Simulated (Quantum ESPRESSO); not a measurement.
# Strain and the band edges of BeS

What does a small strain do to the gap and valleys of BeS? The cell was relaxed beforehand at this level; its volume lies 3.3 % under that of the starting entry.

Main program and level: Quantum ESPRESSO 7.5; DFT LDA, scalar-relativistic, plane waves, PseudoDojo norm-conserving pseudopotentials.

The database entry behind the starting cell differs from later determinations by our own check (0.1 to 0.3 % short, probably kX units), so it need not match the best structure at ambient conditions.

## (1) Set-up

Symmetry: F-43m, No. 216, cubic system. Conventional cell: a = 4.796 Å, b = 4.796 Å, c = 4.796 Å, α = 90.00°, β = 90.00°, γ = 90.00°. Nearest to Be lie 4 S at 2.08 Å. Nearest to S lie 4 Be at 2.08 Å. Farther neighbours and most contacts between anions are not listed.

## (2) Ground state

The self-consistent density of the unstrained cell, on which its band runs build.

File scf.in:

```
&control
   calculation = 'scf'
   prefix = 'x'
   outdir = './tmp'
   pseudo_dir = './pseudo'
   tprnfor = .true.
   tstress = .true.
/
&system
   ibrav = 0
   nat = 2
   ntyp = 2
   ecutwfc = 88.0
   occupations = 'fixed'
   nbnd = 7
/
&electrons
   conv_thr = 1.0d-12
   mixing_beta = 0.7
   electron_maxstep = 100
/
ATOMIC_SPECIES
 Be      9.0122  Be.upf
 S      32.0600  S.upf
CELL_PARAMETERS angstrom
     0.000000000    2.397874952    2.397874952
     2.397874952    0.000000000    2.397874952
     2.397874952    2.397874952    0.000000000
ATOMIC_POSITIONS crystal
 Be     0.000000000   0.000000000   0.000000000
 S      0.250000000   0.250000000   0.250000000
K_POINTS automatic
 8 8 8 0 0 0
```

On the command line:

```bash
OMP_NUM_THREADS=1 mpirun -n 4 pw.x -nk 4 -in scf.in > scf.out
```

Output:

```text
Program PWSCF v.7.5

     This program is part of the open-source Quantum ESPRESSO suite
     for quantum simulation of materials; please cite
         "P. Giannozzi et al., J. Phys.:Condens. Matter 21 395502 (2009);
         "P. Giannozzi et al., J. Phys.:Condens. Matter 29 465901 (2017);
         "P. Giannozzi et al., J. Chem. Phys. 152 154105 (2020);
     in publications or presentations arising from this work. More details at

     Message from routine setup:
[...]
Total force =     0.000000     Total SCF correction =     0.000000

     Computing stress (Cartesian axis) and pressure

          total   stress  (Ry/bohr**3)                   (kbar)     P=       -0.08
  -0.00000057  -0.00000000  -0.00000000           -0.08       -0.00       -0.00
  -0.00000000  -0.00000057  -0.00000000           -0.00       -0.08       -0.00
  -0.00000000  -0.00000000  -0.00000057           -0.00       -0.00       -0.08

     Writing all to output data dir ./tmp/x.save/ :
     XML data file, charge density, pseudopotentials, collected wavefunctions

   JOB DONE.
[key lines of the parts left out:]
!    total energy              =     -49.94246277 Ry
convergence has been achieved in  10 iterations
```

Run time: 3.7 s. Hardware: 4 MPI ranks of Arm Neoverse V2, shared host; peak memory 0.08 GiB.

Numbers from this step:

- free energy: -679.5018 eV
- energy per atom: -339.7509 eV
- volume per atom: 13.79 Å³
- pressure: -0.008 GPa
- gap on the ground-state mesh: 2.831 eV

At this level the gap is 2.83 eV on the k-mesh of the self-consistent run, which can miss the band edges.

## (3) Effective masses

The curvature is taken from levels at small steps around each extremum, in 13 directions and at two step lengths.

File bands.in:

```
&control
  verbosity = 'high'
   calculation = 'bands'
   prefix = 'x'
   outdir = './tmp'
   pseudo_dir = './pseudo'
/
&system
  nbnd = 13
   ibrav = 0
   nat = 2
   ntyp = 2
   ecutwfc = 88.0
   occupations = 'fixed'
/
&electrons
  diago_full_acc = .true.
  diago_thr_init = 1.0d-9
   conv_thr = 1.0d-12
   mixing_beta = 0.7
   electron_maxstep = 100
/
ATOMIC_SPECIES
 Be      9.0122  Be.upf
 S      32.0600  S.upf
CELL_PARAMETERS angstrom
     0.000000000    2.397874952    2.397874952
     2.397874952    0.000000000    2.397874952
     2.397874952    2.397874952    0.000000000
ATOMIC_POSITIONS crystal
 Be     0.000000000   0.000000000   0.000000000
 S      0.250000000   0.250000000   0.250000000
K_POINTS crystal
 106
   0.000000000 -0.500000000 -0.500000000 1
   0.000000000 -0.484734654 -0.484734654 1
   0.015265346 -0.500000000 -0.484734654 1
   0.015265346 -0.484734654 -0.500000000 1
   0.010794230 -0.489205770 -0.478411541 1
  -0.010794230 -0.489205770 -0.500000000 1
   0.010794230 -0.478411541 -0.489205770 1
  -0.010794230 -0.500000000 -0.489205770 1
      [... 98 more points cut here ...]
```

On the command line:

```bash
OMP_NUM_THREADS=1 mpirun -n 4 pw.x -nk 4 -in bands.in > bands.out
```

Output:

```text
[banner, memory and clock lines left out]
Program PWSCF v.7.5

     Atomic positions and unit cell read from directory:
     ./tmp/x.save/

     Message from routine setup:
     using ibrav=0 with symmetry is DISCOURAGED, use correct ibrav instead

     G-vector sticks info

     bravais-lattice index     =            0
     lattice parameter (alat)  =       6.4083  a.u.
     unit-cell volume          =     186.0828 (a.u.)^3
     number of atoms/cell      =            2
     number of atomic types    =            2
     number of electrons       =        10.00
[...]
k =-0.7071 0.0216-0.0000 (  2586 PWs)   bands (ev):

   -91.5170  -5.8437   0.5536   2.9585   2.9586   8.6089  10.5380  18.5476
    18.5491  21.4401  21.7804  22.4914  22.5901

          k =-0.7071 0.0000 0.0216 (  2586 PWs)   bands (ev):

   -91.5170  -5.8437   0.5536   2.9585   2.9586   8.6089  10.5380  18.5476
    18.5491  21.4401  21.7804  22.4914  22.5901

     [... levels at further points cut ...]
          k = 0.0093-0.0093-0.0093 (  2637 PWs)   bands (ev):

   -91.5171  -8.1365   5.7387   5.7536   5.7536  11.2672  11.2726  11.2726
    11.7209  18.4254  18.4254  20.6785  22.2380

     XML data file, pseudopotentials, collected wavefunctions
```

Run time: 11 s. Hardware: 4 MPI ranks; peak memory 0.08 GiB.

This step gave:

| Property | Result |
| --- | --- |
| gap | 2.830 eV |
| least direct gap at the extrema | 5.511 eV |

Principal masses from central differences at 0.008 and 0.03 1/Å; none where several bands meet, where no mass tensor could be fitted or where the gap at the point is too small for a parabola; 0.04 and 0.08 1/Å away from Γ, extrapolated to zero step, since the plane-wave count jumps with k. Band extrema:

| band | point | k1 | k2 | k3 | valleys in the zone | degeneracy | E - E_VBM (eV) | direct gap there (eV) | m1 (m_e) | m2 (m_e) | m3 (m_e) | DOS mass of one valley (m_e) | conductivity mass (m_e) | non-parabolicity (1/eV) |
| --- | --- | --- | --- | --- | --- | --- | --- | --- | --- | --- | --- | --- | --- | --- |
| conduction | X | 0 | 0.5 | 0.5 | 3 | 1 | 2.83 | 5.62 | 0.276 | 0.276 | 0.796 | 0.393 | 0.353 | - |
| valence | Γ | 0 | 0 | 0 | 1 | 3 | 0 | 5.511 | - | - | - | - | - | - |

The refined gap is 2.830 eV, within a few meV of the value on the ground-state mesh. The valence top is threefold here, which spin–orbit coupling would split.

## (4) Ground state of the strained cell: uniform, +1 %

Uniform scaling of the cell gives the volume potentials and the stiffness against it.

The cell differs from the one that the last finished run ended in (a 3.391 → 3.425 Å, b 3.391 → 3.425 Å, c 3.391 → 3.425 Å).

Edit scf.in of step 2 so:

```diff
@@ -17,3 +17,3 @@
 &electrons
-   conv_thr = 1.0d-12
+   conv_thr = 1.0d-10
    mixing_beta = 0.7
@@ -25,5 +25,5 @@
 CELL_PARAMETERS angstrom
-     0.000000000    2.397874952    2.397874952
-     2.397874952    0.000000000    2.397874952
-     2.397874952    2.397874952    0.000000000
+     0.000000000    2.421853702    2.421853702
+     2.421853702    0.000000000    2.421853702
+     2.421853702    2.421853702    0.000000000
 ATOMIC_POSITIONS crystal
@@ -32,2 +32,2 @@
 K_POINTS automatic
- 8 8 8 0 0 0
+ 6 6 6 0 0 0
```

On the command line:

```bash
OMP_NUM_THREADS=1 mpirun -n 4 pw.x -nk 4 -in scf.in > scf.out
```

Output:

```text
[banner, memory and clock lines left out]
Program PWSCF v.7.5

     Message from routine setup:
     using ibrav=0 with symmetry is DISCOURAGED, use correct ibrav instead

     G-vector sticks info

     bravais-lattice index     =            0
     lattice parameter (alat)  =       6.4723  a.u.
     unit-cell volume          =     191.7213 (a.u.)^3
     number of atoms/cell      =            2
     number of atomic types    =            2
     number of electrons       =        10.00
[...]
atom    2 type  2   force =    -0.00000000    0.00000000    0.00000000

     Total force =     0.000000     Total SCF correction =     0.000000

     Computing stress (Cartesian axis) and pressure

          total   stress  (Ry/bohr**3)                   (kbar)     P=      -28.52
  -0.00019386  -0.00000000  -0.00000000          -28.52       -0.00       -0.00
  -0.00000000  -0.00019386  -0.00000000           -0.00      -28.52       -0.00
  -0.00000000  -0.00000000  -0.00019386           -0.00       -0.00      -28.52

     XML data file, charge density, pseudopotentials, collected wavefunctions
[key lines of the parts left out:]
!    total energy              =     -49.94168338 Ry
convergence has been achieved in   8 iterations
```

Elapsed: 2.1 s, on 4 MPI ranks; peak memory 0.26 GiB; 7.9 s of CPU time.

A gap read on the k-mesh alone can miss the band edges.

## (5) Strained cell: uniform, +1 %

The levels at the band extrema in this cell.

File bands.in:

```
&control
  verbosity = 'high'
   calculation = 'bands'
   prefix = 'x'
   outdir = './tmp'
   pseudo_dir = './pseudo'
/
&system
  nbnd = 13
   ibrav = 0
   nat = 2
   ntyp = 2
   ecutwfc = 88.0
   occupations = 'fixed'
/
&electrons
  diago_full_acc = .true.
  diago_thr_init = 1.0d-9
   conv_thr = 1.0d-10
   mixing_beta = 0.7
   electron_maxstep = 100
/
ATOMIC_SPECIES
 Be      9.0122  Be.upf
 S      32.0600  S.upf
CELL_PARAMETERS angstrom
     0.000000000    2.421853702    2.421853702
     2.421853702    0.000000000    2.421853702
     2.421853702    2.421853702    0.000000000
ATOMIC_POSITIONS crystal
 Be     0.000000000   0.000000000   0.000000000
 S      0.250000000   0.250000000   0.250000000
K_POINTS crystal
 4
   0.000000000  0.500000000  0.500000000 1
   0.500000000  0.000000000  0.500000000 1
   0.500000000  0.500000000  0.000000000 1
   0.000000000  0.000000000  0.000000000 1
```

On the command line:

```bash
OMP_NUM_THREADS=1 mpirun -n 4 pw.x -nk 4 -in bands.in > bands.out
```

Output:

```text
[banner, memory and clock lines left out]
Program PWSCF v.7.5

     Atomic positions and unit cell read from directory:
     ./tmp/x.save/

     Message from routine setup:
     using ibrav=0 with symmetry is DISCOURAGED, use correct ibrav instead

     G-vector sticks info

     bravais-lattice index     =            0
     lattice parameter (alat)  =       6.4723  a.u.
     unit-cell volume          =     191.7213 (a.u.)^3
     number of atoms/cell      =            2
     number of atomic types    =            2
     number of electrons       =        10.00
[...]
17.9812  20.7455  21.4168  21.9786  21.9786

          k = 0.0000 0.7071 0.0000 (  2698 PWs)   bands (ev):

   -91.9556  -6.1051   0.3500   2.7193   2.7193   8.2980  10.1925  17.9812
    17.9812  20.7455  21.4168  21.9786  21.9786

          k = 0.0000 0.0000 0.7071 (  2698 PWs)   bands (ev):

   -91.9556  -6.1051   0.3500   2.7193   2.7193   8.2980  10.1925  17.9812
    17.9812  20.7455  21.4168  21.9786  21.9786

          k = 0.0000 0.0000 0.0000 (  2685 PWs)   bands (ev):

   -91.9557  -8.2874   5.4036   5.4036   5.4036  10.9283  10.9283  10.9283
    11.0943  18.0302  18.0302  20.0870  21.7281

     XML data file, pseudopotentials, collected wavefunctions
```

Run time: 1.1 s. Hardware: 4 MPI ranks; peak memory 0.26 GiB; 4.1 s of CPU time.

From the highest filled level of the list; bands 1 to 5 are filled. Levels at the listed points:

| k1 | k2 | k3 | band 3 (eV) | band 4 (eV) | band 5 (eV) | band 6 (eV) | band 7 (eV) | band 8 (eV) |
| --- | --- | --- | --- | --- | --- | --- | --- | --- |
| 0 | 0.5 | 0.5 | -5.054 | -2.684 | -2.684 | 2.894 | 4.789 | 12.58 |
| 0.5 | 0 | 0.5 | -5.054 | -2.684 | -2.684 | 2.894 | 4.789 | 12.58 |
| 0.5 | 0.5 | 0 | -5.054 | -2.684 | -2.684 | 2.894 | 4.789 | 12.58 |
| 0 | 0 | 0 | 0 | 0 | 0 | 5.525 | 5.525 | 5.525 |

## (6) Ground state of the strained cell: uniform, -1 %

The opposite sign, so that central differences cancel the even orders.

The cell differs from the one that the last finished run ended in (a 3.425 → 3.357 Å, b 3.425 → 3.357 Å, c 3.425 → 3.357 Å).

Edit scf.in of step 4 so:

```diff
@@ -25,5 +25,5 @@
 CELL_PARAMETERS angstrom
-     0.000000000    2.421853702    2.421853702
-     2.421853702    0.000000000    2.421853702
-     2.421853702    2.421853702    0.000000000
+     0.000000000    2.373896202    2.373896202
+     2.373896202    0.000000000    2.373896202
+     2.373896202    2.373896202    0.000000000
 ATOMIC_POSITIONS crystal
```

On the command line:

```bash
OMP_NUM_THREADS=1 mpirun -n 4 pw.x -nk 4 -in scf.in > scf.out
```

Output:

```text
[banner, memory and clock lines left out]
Program PWSCF v.7.5

     Message from routine setup:
     using ibrav=0 with symmetry is DISCOURAGED, use correct ibrav instead

     G-vector sticks info

     bravais-lattice index     =            0
     lattice parameter (alat)  =       6.3442  a.u.
     unit-cell volume          =     180.5559 (a.u.)^3
     number of atoms/cell      =            2
     number of atomic types    =            2
     number of electrons       =        10.00
[...]
atom    2 type  2   force =     0.00000000    0.00000000    0.00000000

     Total force =     0.000000     Total SCF correction =     0.000000

     Computing stress (Cartesian axis) and pressure

          total   stress  (Ry/bohr**3)                   (kbar)     P=       33.02
   0.00022447  -0.00000000  -0.00000000           33.02       -0.00       -0.00
  -0.00000000   0.00022447  -0.00000000           -0.00       33.02       -0.00
  -0.00000000  -0.00000000   0.00022447           -0.00       -0.00       33.02

     XML data file, charge density, pseudopotentials, collected wavefunctions
[key lines of the parts left out:]
!    total energy              =     -49.94161392 Ry
convergence has been achieved in   7 iterations
```

Elapsed: 2 s, on 4 MPI ranks; peak memory 0.26 GiB; 7.5 s of CPU time.

The run ends at a pressure of 3.30 GPa.

## (7) Strained cell: uniform, -1 %

Edit bands.in of step 5 so:

```diff
@@ -26,5 +26,5 @@
 CELL_PARAMETERS angstrom
-     0.000000000    2.421853702    2.421853702
-     2.421853702    0.000000000    2.421853702
-     2.421853702    2.421853702    0.000000000
+     0.000000000    2.373896202    2.373896202
+     2.373896202    0.000000000    2.373896202
+     2.373896202    2.373896202    0.000000000
 ATOMIC_POSITIONS crystal
```

On the command line:

```bash
OMP_NUM_THREADS=1 mpirun -n 4 pw.x -nk 4 -in bands.in > bands.out
```

Output:

```text
[banner, memory and clock lines left out]
Program PWSCF v.7.5

     Atomic positions and unit cell read from directory:
     ./tmp/x.save/

     Message from routine setup:
     using ibrav=0 with symmetry is DISCOURAGED, use correct ibrav instead

     G-vector sticks info

     bravais-lattice index     =            0
     lattice parameter (alat)  =       6.3442  a.u.
     unit-cell volume          =     180.5559 (a.u.)^3
     number of atoms/cell      =            2
     number of atomic types    =            2
     number of electrons       =        10.00
[...]
19.1770  22.2946  22.3800  23.0902  23.0902

          k = 0.0000 0.7071 0.0000 (  2498 PWs)   bands (ev):

   -91.0688  -5.5691   0.7604   3.2284   3.2284   8.8865  10.8598  19.1770
    19.1770  22.2946  22.3800  23.0902  23.0902

          k = 0.0000 0.0000 0.7071 (  2498 PWs)   bands (ev):

   -91.0688  -5.5691   0.7604   3.2284   3.2284   8.8865  10.8598  19.1770
    19.1770  22.2946  22.3800  23.0902  23.0902

          k = 0.0000 0.0000 0.0000 (  2565 PWs)   bands (ev):

   -91.0689  -7.9812   6.1278   6.1278   6.1278  11.6192  11.6192  11.6192
    12.3359  18.8617  18.8617  21.2955  22.7618

     XML data file, pseudopotentials, collected wavefunctions
```

Elapsed: 1.2 s, on 4 MPI ranks; peak memory 0.26 GiB; 4.2 s of CPU time.

From the highest filled level of the list; bands 1 to 5 are filled. Levels at the listed points:

| k1 | k2 | k3 | band 3 (eV) | band 4 (eV) | band 5 (eV) | band 6 (eV) | band 7 (eV) | band 8 (eV) |
| --- | --- | --- | --- | --- | --- | --- | --- | --- |
| 0 | 0.5 | 0.5 | -5.367 | -2.9 | -2.9 | 2.759 | 4.732 | 13.05 |
| 0.5 | 0 | 0.5 | -5.367 | -2.9 | -2.9 | 2.759 | 4.732 | 13.05 |
| 0.5 | 0.5 | 0 | -5.367 | -2.9 | -2.9 | 2.759 | 4.732 | 13.05 |
| 0 | 0 | 0 | 0 | 0 | 0 | 5.491 | 5.491 | 5.491 |

## (8) Ground state of the strained cell: along z, +1 %

A stretch along z lowers the symmetry: it can split degenerate edges and shift valleys on the z axis against those on x and y.

The cell differs from the one that the last finished run ended in (a 3.357 → 3.408 Å, b 3.357 → 3.408 Å, c 3.357 → 3.391 Å, γ 60.0 → 59.7°).

Edit scf.in of step 6 so:

```diff
@@ -25,5 +25,5 @@
 CELL_PARAMETERS angstrom
-     0.000000000    2.373896202    2.373896202
-     2.373896202    0.000000000    2.373896202
-     2.373896202    2.373896202    0.000000000
+     0.000000000    2.397874952    2.421853702
+     2.397874952    0.000000000    2.421853702
+     2.397874952    2.397874952    0.000000000
 ATOMIC_POSITIONS crystal
```

On the command line:

```bash
OMP_NUM_THREADS=1 mpirun -n 4 pw.x -nk 4 -in scf.in > scf.out
```

Output:

```text
[banner, memory and clock lines left out]
Program PWSCF v.7.5

     Message from routine setup:
     using ibrav=0 with symmetry is DISCOURAGED, use correct ibrav instead

     G-vector sticks info

     bravais-lattice index     =            0
     lattice parameter (alat)  =       6.4404  a.u.
     unit-cell volume          =     187.9436 (a.u.)^3
     number of atoms/cell      =            2
     number of atomic types    =            2
     number of electrons       =        10.00
[...]
atom    2 type  2   force =    -0.00000000    0.00000000    0.00000000

     Total force =     0.000000     Total SCF correction =     0.000000

     Computing stress (Cartesian axis) and pressure

          total   stress  (Ry/bohr**3)                   (kbar)     P=       -9.65
  -0.00004285  -0.00000000   0.00000000           -6.30       -0.00        0.00
  -0.00000000  -0.00004285   0.00000000           -0.00       -6.30        0.00
   0.00000000   0.00000000  -0.00011111            0.00        0.00      -16.35

     XML data file, charge density, pseudopotentials, collected wavefunctions
[key lines of the parts left out:]
!    total energy              =     -49.94213148 Ry
convergence has been achieved in   8 iterations
```

The job ended after 3.4 s (4 MPI ranks; peak memory 0.26 GiB).

The run ends at a pressure of -0.97 GPa.

## (9) Strained cell: along z, +1 %

Edit bands.in of step 7 so:

```diff
@@ -26,5 +26,5 @@
 CELL_PARAMETERS angstrom
-     0.000000000    2.373896202    2.373896202
-     2.373896202    0.000000000    2.373896202
-     2.373896202    2.373896202    0.000000000
+     0.000000000    2.397874952    2.421853702
+     2.397874952    0.000000000    2.421853702
+     2.397874952    2.397874952    0.000000000
 ATOMIC_POSITIONS crystal
```

On the command line:

```bash
OMP_NUM_THREADS=1 mpirun -n 4 pw.x -nk 4 -in bands.in > bands.out
```

Output:

```text
[banner, memory and clock lines left out]
Program PWSCF v.7.5

     Atomic positions and unit cell read from directory:
     ./tmp/x.save/

     Message from routine setup:
     using ibrav=0 with symmetry is DISCOURAGED, use correct ibrav instead

     G-vector sticks info

     bravais-lattice index     =            0
     lattice parameter (alat)  =       6.4404  a.u.
     unit-cell volume          =     187.9436 (a.u.)^3
     number of atoms/cell      =            2
     number of atomic types    =            2
     number of electrons       =        10.00
[...]
18.3973  21.2894  21.6999  22.2992  22.3961

          k = 0.0000 0.7107 0.0000 (  2618 PWs)   bands (ev):

   -91.6646  -5.9137   0.5068   2.8501   2.8664   8.4639  10.3807  18.3395
    18.3973  21.2894  21.6999  22.2992  22.3961

          k = 0.0000 0.0000 0.7036 (  2602 PWs)   bands (ev):

   -91.6646  -5.9634   0.4370   2.9397   2.9397   8.5442  10.4730  18.3718
    18.3718  21.1632  21.7577  22.3323  22.3323

          k = 0.0000 0.0000 0.0000 (  2653 PWs)   bands (ev):

   -91.6647  -8.1873   5.6019   5.6575   5.6575  11.1505  11.1505  11.1644
    11.4980  18.1906  18.4104  20.4830  21.8563

     XML data file, pseudopotentials, collected wavefunctions
```

Wall time 1.2 s (4 MPI ranks); peak memory 0.26 GiB.

From the highest filled level of the list; bands 1 to 5 are filled. Levels at the listed points:

| k1 | k2 | k3 | band 3 (eV) | band 4 (eV) | band 5 (eV) | band 6 (eV) | band 7 (eV) | band 8 (eV) |
| --- | --- | --- | --- | --- | --- | --- | --- | --- |
| 0 | 0.5 | 0.5 | -5.151 | -2.807 | -2.791 | 2.806 | 4.723 | 12.68 |
| 0.5 | 0 | 0.5 | -5.151 | -2.807 | -2.791 | 2.806 | 4.723 | 12.68 |
| 0.5 | 0.5 | 0 | -5.221 | -2.718 | -2.718 | 2.887 | 4.816 | 12.71 |
| 0 | 0 | 0 | -0.0557 | 0 | 0 | 5.493 | 5.493 | 5.507 |

(Part 1 of 2 ends here.)

[Launcher and loader lines and one remark on files are left out of these logs.]

[Logs are printed without paths, hosts, clocks, repeated set-up lines and the standing remarks that a program may print on its own settings, such as how far it seeks lower states.]

[Hosts, paths, dates, database ids (printed as entryN), source tags and the programs' standing remarks are cut or masked in the printed files.]
